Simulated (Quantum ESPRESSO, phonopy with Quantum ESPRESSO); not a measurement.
# KBr: heat capacity C_V against temperature, fitted and tested on a withheld row

System: KBr, 1 K and 1 Br in the cell, space group Pm-3m. Cell as run: a = 3.833, b = 3.833, c = 3.833 Å, angles 90.0, 90.0, 90.0°, 2 atoms.

Method: DFT LDA, scalar-relativistic, plane waves, JTH PAW pseudopotentials (Quantum ESPRESSO 7.5). Settings shared by all rows: cutoff 40 Ry, 6×6×6 k-mesh, fixed occupations, 2×2×2 q-mesh, acoustic sum rule “crystal”, DOS mesh 12×12×12. These are harmonic frequencies at zero temperature: anharmonic shifts and linewidths and thermal expansion are left out. The q mesh stands for a supercell only 7.7 Å across, so branches between the solved wavevectors are rough. The structure comes from a database and need not be the phase that is stable at ambient conditions.

Harmonic thermodynamic functions per atom, summed over the density of states scaled to three modes an atom; melting is ignored.

The table, with one value held back:

```
temperature (K)  heat capacity C_V (J/mol-atom/K)
              0                              0.00
             50                             14.28
            100                             21.31
            200                             23.95
            300                                 ?
            400                             24.69
            500                             24.78
            600                             24.83
            700                             24.86
            800                             24.88
            900                             24.89
           1000                             24.90
```

Q: What heat capacity C_V should the row at temperature = 300 K hold? Fit a suitable law to the other rows.

**Law.** At high temperature the harmonic heat capacity approaches 3R as C_V = 3R (1 − Θ²/20T² + b/T⁴), a parabola in 1/T², with Θ the second-moment Debye temperature. Only rows above 0.85 × 3R are used. In symbols, C_V = c0 + c1 w + c2 w², w = 10⁴/T², with heat capacity C_V in J/mol-atom/K.

**Fit.** Least squares on 9 rows gives c0 = 24.9423, c1 = -4.0792 and c2 = 0.44694.

```
temperature (K)         w  computed     fit  computed − fit
            100         1     21.31  21.310           0.000
            200      0.25     23.95  23.950           0.000
            400    0.0625     24.69  24.689           0.001
            500      0.04     24.78  24.780           0.000
            600  0.027778     24.83  24.829           0.001
            700  0.020408     24.86  24.859           0.001
            800  0.015625     24.88  24.879           0.001
            900  0.012346     24.89  24.892          -0.002
           1000      0.01     24.90  24.902          -0.002
```

The intercept, 24.94, stands against 3R = 24.94 J/(mol K). From the linear term, Θ = √(−20 × 10⁴ c1 / c0) = 181 K.

**Prediction.** At temperature = 300 K, w = 0.11111, so the law predicts 24.495 J/mol-atom/K. The computed value is 24.49 J/mol-atom/K, within one unit of its last digit of the prediction. The row lies between fitted rows, so this is an interpolation. The miss is of the size of the rounding of the printed values.

Measured cost of this study's runs, whether or not they are used above (LDA, KBr, 2 atoms, k-mesh 6×6×6, cutoff 40 Ry), on shared hosts:

| program | run | q-mesh | hardware | wall time |
| --- | --- | --- | --- | --- |
| Quantum ESPRESSO's pw.x | SCF | – | 4 MPI ranks of Intel Xeon 6975P-C (Granite Rapids) | 4.1 s |
| Quantum ESPRESSO's ph.x | phonons by linear response | 2×2×2 | 4 MPI ranks of Intel Xeon 6975P-C (Granite Rapids) | 97 s |
| Quantum ESPRESSO's matdyn.x | phonon density of states | 2×2×2 | 1 thread of Intel Xeon 6975P-C (Granite Rapids) | 1.3 s |

Each time is that of one step. Some steps read the files of earlier runs, which need not all be listed here.

[Host names and launcher messages were left out of these logs when they were recorded.]

[Logs are printed without paths, hosts, clocks, repeated set-up lines and the standing remarks that a program may print on its own settings, such as how far it seeks lower states.]

[Hosts, paths, dates, database ids (printed as entryN), source tags and the programs' standing remarks are cut or masked in the printed files.]
